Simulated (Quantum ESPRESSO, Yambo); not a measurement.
# Quasiparticle gap of Mg2Si (Fm-3m) in Yambo, part 3 of 3

Aim: the G0W0 gap of Mg2Si (Fm-3m) on PBE, step by step.

Quantum ESPRESSO 7.5 and Yambo 5.3.0; PBE and many-body steps on it, plane waves. Known limits of the many-body steps: not at the basis limit; coarse k mesh.

So far. Step 3 (Bands along the symmetry lines): The gap is 0.203 eV, as in the run before at this level. Step 4 (Empty states on the mesh, 4×4×4 mesh, 157 bands): On this mesh the gap is 0.203 eV.

## (6) Screening and self-energy, 4×4×4 mesh, 157 bands, screening to 163.3 eV

Now the one-shot GW correction: screening in the RPA, then the self-energy of the levels asked for.

This step: G0W0 on PBE, plane waves, norm-conserving pseudopotentials.

Input file gw1.in:

```
HF_and_locXC
gw0
dyson
ppa
em1d
rim_cut
RandQpts= 1000000
RandGvec= 1 RL
EXXRLvcs= 76 Ry
VXCRLvcs= 304 Ry
Chimod= "HARTREE"
% BndsRnXp
 1 | 157 |
%
NGsBlkXp= 12 Ry
% LongDrXp
 1 | 1 | 1 |
%
% GbndRnge
 1 | 157 |
%
DysSolver= "n"
ExtendOut
PPAPntXp= 27.21138 eV
% QPkrange
 1 | 1 | 11 | 14 |
 7 | 7 | 11 | 14 |
%
```

On the command line:

```
$ OMP_NUM_THREADS=1 mpirun -n 4 yambo -F gw1.in -J gw1 -C gw1 > gw1.log
```

The program printed:

```text
 Yambo, version 5.3.0

 [02] CORE Variables Setup
 =========================

  [... cell, symmetries and grids as in the set-up ...]

  [02.05] Energies & Occupations
  ==============================

  [X] === General ===
  [X] Electronic Temperature                        :  0.000000  0.000000 [eV K]
  [X] Bosonic    Temperature                        :  0.000000  0.000000 [eV K]
  [X] Finite Temperature mode                       : no
  [X] El. density                                   :  0.37493E+24 [cm-3]
  [X] Fermi Level                                   :  5.863858 [eV]

  [X] === Gaps and Widths ===
  [X] Conduction Band Min                           :  0.202745 [eV]
  [X] Valence Band Max                              :  0.000000 [eV]
  [X] Filled Bands                                  :  12
  [X] Empty Bands                                   :   13  157
  [X] Direct Gap                                    :  1.861212 [eV]
  [X] Direct Gap localized at k                     :  1
  [X] Indirect Gap                                  :  0.202745 [eV]
  [X] Indirect Gap between kpts                     :   1   7
  [X] Last valence band width                       :  2.659366 [eV]
  [X] 1st conduction band width                     :  2.470837 [eV]

 [03] Transferred momenta grid and indexing
 ==========================================

 IBZ Q-points                                      :   8
 BZ  Q-points                                      :   64

 K/Q-points units:
 rlu = crystal or reduced units; cc = cartesian coordinates; iku = interal k-units

 Q [1]          [rlu]:  0.000000  0.000000  0.000000
 Q [2]          [rlu]: -0.54531E-17 -0.54531E-17  0.25000
 Q [3]          [rlu]:  0.10906E-16  0.10906E-16 -0.50000
 Q [4]          [rlu]:  0.74882E-17  0.25000      0.25000
 Q [5]          [rlu]:  0.17297E-16  0.25000      0.50000
 Q [6]          [rlu]:  0.10906E-16  0.25000     -0.25000
 Q [7]          [rlu]: -0.14976E-16 -0.50000     -0.50000
 Q [8]          [rlu]:  0.250000 -0.500000 -0.250000

 [04] Coloumb potential Random Integration (RIM)
 ===============================================

  [04.01] RIM initialization
  ==========================

  * Diagonal components only detected *

  8 x (sBL volume)        :  0.071778 [a.u.]
  sBZ random points       :  1000000
  Points outside the sBZ  :   7968281
  RL volume               :  0.574225 [a.u.]
  Integrated volume       :  0.576510 [a.u.]

  [04.02] RIM integrals
  =====================

  Gamma point sphere radius             :  0.075384 [a.u.]
  Points outside the sphere             :   800476
  [Int_sBZ(q=0) 1/q^2]*(Vol_sBZ)^(-1/3) =:  7.776341
                                 should be <:  7.795600

  Summary of Coulomb integrals for non-metallic bands |Q|[au] RIM/Bare

  Q [1] 0.100000E-4 0.997530 * Q [2] 0.226729 1.068569
  Q [4] 0.261805 1.067204 * Q [6] 0.370248 1.029847
  Q [5] 0.434154 1.022730 * Q [3] 0.453459 1.020753
  Q [7] 0.523609 1.017560 * Q [8] 0.585413 1.014308

 [05] Dipoles
 ============

  [05.01] Setup: observables and procedures
  =========================================

 [06] Dynamic Dielectric Matrix (PPA)
 ====================================

 [WR./gw1//ndb.pp]---------------------------------------------------------------
  Brillouin Zone Q/K grids (IBZ/BZ)                :    8   64    8   64
  RL vectors                                       :   5817 [WF]
  Coulomb cutoff potential                         : none
  Electronic Temperature                           :  0.000000 [K]
  Bosonic    Temperature                           :  0.000000 [K]
  PPA    diel. fun.  energies                      : Perdew, Burke & Ernzerhof(X)+Perdew, Burke & Ernzerhof(C)
  wavefunctions                                    : Perdew, Burke & Ernzerhof(X)+Perdew, Burke & Ernzerhof(C)
  Global Gauge                                     : length
  X matrix size                                    :   331
  X band range                                     :    1  157
  X e/h energy range                               : -1.000000 -1.000000 [eV]
  X Time ordering                                  : R
  X Hxc Kernel                                     : HARTREE
  X Drude frequency                                :  0.000000  0.000000
  X poles                                          :  100.0000 [o/o]
  RL vectors in the sum                            :   5817
  [r,Vnl] included                                 : yes
  Field direction                                  :  0.577350E-5  0.577350E-5  0.577350E-5
  BZ energy Double Grid                            : no
  BZ energy DbGd points                            : 0
  BZ Q point size factor                           : -1.000000
  X Optical Averaged directions                    : none

 [07] Local Exchange-Correlation + Non-Local Fock
 ================================================

 [VXC] Plane waves :   38781
 [EXS] Plane waves :   4957

 QP @ state[ 1 ] K range:  1  1
 QP @ state[ 1 ] b range:  11  14
 QP @ state[ 2 ] K range:   7   7
 QP @ state[ 2 ] b range:  11  14

 [xc] Functional : Perdew, Burke & Ernzerhof(X)+Perdew, Burke & Ernzerhof(C)
 [xc] LIBXC used to calculate xc functional
  PP Number of Atomic Species                      :  2
  NLCC RL compoments                               :   38781
  PP Number of Atomic Species                      :  2
  NLCC RL compoments                               :   38781

 [xc] E_xc :  -17.07147 [Ha]
      E_xc :  -34.14294 [Ry]

  Local XC kind (lXC) : Perdew, Burke & Ernzerhof(X)+Perdew, Burke & Ernzerhof(C)
  Non-Local XC kind (nlXC) : Hartree-Fock

  Corrections @ K [1] :  [eV]
 <11|nlXC|11> = -11.28459  0.81277E-17 <11|lXC|11> = -10.07632 -0.94411E-16
 <12|nlXC|12> = -11.28499  0.33525E-17 <12|lXC|12> = -10.07632  0.23760E-21
 <13|nlXC|13> = -5.185834  0.42147E-17 <13|lXC|13> = -9.238954 -0.18881E-15
 <14|nlXC|14> = -5.462362  0.33034E-17 <14|lXC|14> = -9.525679 -0.37763E-15

  Corrections @ K [7] :  [eV]
 <11|nlXC|11> = -11.85471 -0.82215E-17 <11|lXC|11> = -9.783830 -0.70812E-16
 <12|nlXC|12> = -11.85466 -0.13314E-17 <12|lXC|12> = -9.783831 -0.11803E-16
 <13|nlXC|13> = -4.453223  0.25408E-17 <13|lXC|13> = -7.735277  0.10327E-16
 <14|nlXC|14> = -5.995906  0.84207E-17 <14|lXC|14> = -9.451223  0.47204E-16

 [08] Dyson equation: Newton solver
 ==================================

  [08.01] G0W0 (W PPA)
  ====================

  [  GW  ] Bands range     :    1  157
  [GW/PPA] G damping       :  0.100000 [eV]

  QP @ state[ 1 ] K range:  1  1
  QP @ state[ 1 ] b range:  11  14
  QP @ state[ 2 ] K range:   7   7
  QP @ state[ 2 ] b range:  11  14

   Sc/G bands                                       :    1  157
   Sc/G damping                                     :  0.100000 ev
   Sc bands terminator                              : no
   Sx RL components                                 :   4957

   QP @ state[ 1 ] K range                          :  1  1
   QP @ state[ 1 ] b range                          :  11  14
   QP @ state[ 2 ] K range                          :   7   7
   QP @ state[ 2 ] b range                          :  11  14
   GF energies kind                                 : Perdew, Burke & Ernzerhof(X)+Perdew, Burke & Ernzerhof(C)
   GF WF`s kind                                     : Perdew, Burke & Ernzerhof(X)+Perdew, Burke & Ernzerhof(C)
   Xs energies kind                                 : Perdew, Burke & Ernzerhof(X)+Perdew, Burke & Ernzerhof(C)
   Xs WF`s kind                                     : Perdew, Burke & Ernzerhof(X)+Perdew, Burke & Ernzerhof(C)

 [11] Game Over & Game summary
```

Hardware: 4 MPI ranks of Arm Neoverse V1, shared host.

Numbers from this step:

* G0W0 gap on the points computed: 0.6433 eV
* starting gap on the mesh: 0.2027 eV
* k of the valence top: 0, 0, 0
* k of the conduction bottom: 0, -0.5, -0.5
* least direct G0W0 gap on the computed points: 2.359 eV
* Z at the valence top: 0.7599
* Z at the conduction bottom: 0.7819

The gap on the mesh goes from 0.20 eV to 0.64 eV, a correction of +0.44 eV.

Limits: finite bands, cutoff and mesh; coarse k mesh. v1 is the top filled band, c1 the lowest empty one. Levels before and after the correction, in eV, zero at the valence-band top of each column:

|  | conduction bottom | valence top |
| --- | --- | --- |
| Kohn-Sham | 0.20 | 0.00 |
| G0W0 | 0.64 | 0.00 |

|  | level | energy (eV) |
| --- | --- | --- |
| Kohn-Sham | Γ v2-v1 | 0.000 |
| Kohn-Sham | Γ c1 | 1.861 |
| Kohn-Sham | Γ c2 | 2.564 |
| Kohn-Sham | (0 -0.5 -0.5) v2-v1 | -1.947 |
| Kohn-Sham | (0 -0.5 -0.5) c1 | 0.203 |
| Kohn-Sham | (0 -0.5 -0.5) c2 | 0.407 |
| G0W0 | Γ v2-v1 | 0.000 |
| G0W0 | Γ c1 | 2.359 |
| G0W0 | Γ c2 | 3.276 |
| G0W0 | (0 -0.5 -0.5) v2-v1 | -1.952 |
| G0W0 | (0 -0.5 -0.5) c1 | 0.643 |
| G0W0 | (0 -0.5 -0.5) c2 | 1.018 |

## (7) Where the time went

Times are wall times on the hardware named with each run, good to a factor of about two.

| step | time | memory (GiB) |
| --- | --- | --- |
| ground state | 6.8 s | 0.29 |
| bands along the symmetry lines | 6.1 s | 0.24 |
| empty states on the mesh | 14 s | 0.47 |

## (8) Outcome

| Item | Value |
| --- | --- |
| PBE gap | 0.20 eV, indirect |
| G0W0 gap on the mesh | 0.64 eV |
| GW settings | 4×4×4 mesh, 157 bands, screening to 163.3 eV, Godby-Needs plasmon pole |
| known limits | not at the basis limit; coarse k mesh |

G0W0 moves the gap on the mesh from 0.20 eV to 0.64 eV (+0.44 eV), with Z of 0.76 and 0.78 at the edges. Only 2 of the mesh's irreducible points were corrected, so a valley elsewhere could overtake. The dearest step here is «screening and self-energy». Bands and cutoff are finite, so the gap is not at the basis limit. The miss can reach some tenths of an eV and take either sign; the mesh is an error of its own. In the G0W0 run levels were corrected at 2 k points alone, so a gap called «on the mesh» is the least over those, and an edge elsewhere would be missed. The 4×4×4 mesh is coarse for this cell, which bears on the long-range parts of exchange and screening.

[Paths, hosts, dates, memory and timing lines, banners, echoed tables and standing remarks are left out of the program output.]

[Logs are printed without paths, hosts, clocks, repeated set-up lines and the standing remarks that a program may print on its own settings, such as how far it seeks lower states.]

[Runs of the session that timed out or met a known fault of the program may be left out.]

[Hosts, paths, dates, database ids (printed as entryN), source tags and the programs' standing remarks are cut or masked in the printed files.]
